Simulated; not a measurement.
### TaAlO4 (C2/m) as a reference phase

The structure is monoclinic, space group C2/m (No. 12). Conventional cell: a = 12.153 Å, b = 3.782 Å, c = 6.453 Å, α = 90.00°, β = 107.73°, γ = 90.00°. Nearest to Ta lie 6 O at 1.81 to 2.26 Å. Nearest to Al lie 6 O at 1.82 to 1.98 Å. O has 2 Ta at 1.96 Å and 1 Al at 1.96 Å nearest. Nearest to O lie 1 Al at 1.85 Å and 2 Ta at 1.89 to 2.26 Å. O has 1 Ta at 1.81 Å and 1 Al at 1.82 Å nearest. Nearest to O lie 3 Al at 1.94 to 1.98 Å and 1 Ta at 2.15 Å. Farther neighbours and most contacts between anions are not listed.

```xyz
12
Lattice="6.0763 -1.8910 0.0017 6.0763 1.8910 0.0017 -1.9671 0.0000 6.1455" Properties=species:S:1:pos:R:3 pbc="T T T"
Ta    0.8301    0.0000    1.4245
Ta    9.3554    0.0000    4.7244
Al    0.8280    0.0000    5.0430
Al    9.3575    0.0000    1.1058
O     7.3978    0.0000    1.2441
O     2.7877    0.0000    4.9048
O    -1.0035    0.0000    5.3160
O    11.1890    0.0000    0.8328
O     9.5019    0.0000    2.9218
O     0.6836    0.0000    3.2271
O     7.2780    0.0000    5.2735
O     2.9075    0.0000    0.8754
```

```yaml
method: plane-wave PAW DFT, PBEsol; relaxation of a reference phase for chemical potentials; PAW set soft_1
program: unnamed code
settings: cutoff 420 eV, 7×7×5 k-mesh, smearing width 0.01 eV, PAW set soft 1
cost: 1 run, 19 s in all on 4 threads of Intel Xeon Platinum 8559C (Emerald Rapids), shared host (the runs of this entry)
formation_energy_from_ta_bcc_al_fcc_and_o_o2_molecule: -2.998 eV/atom
volume_per_atom_start_and_end: 11.76 and 11.77 Å³
cell_vectors_at_the_end_lengths: 6.364, 6.364, 6.453 Å
```

The cell grew by 0.1 % in volume. First to last step the energy falls by 0.006 eV, across changes of basis; the largest move, 0.011 Å, is that of Ta2 and 1 other atom alike.

[Logs are printed without paths, hosts, clocks, repeated set-up lines and the standing remarks that a program may print on its own settings, such as how far it seeks lower states.]

[Hosts, paths, dates, database ids (printed as entryN), source tags and the programs' standing remarks are cut or masked in the printed files.]
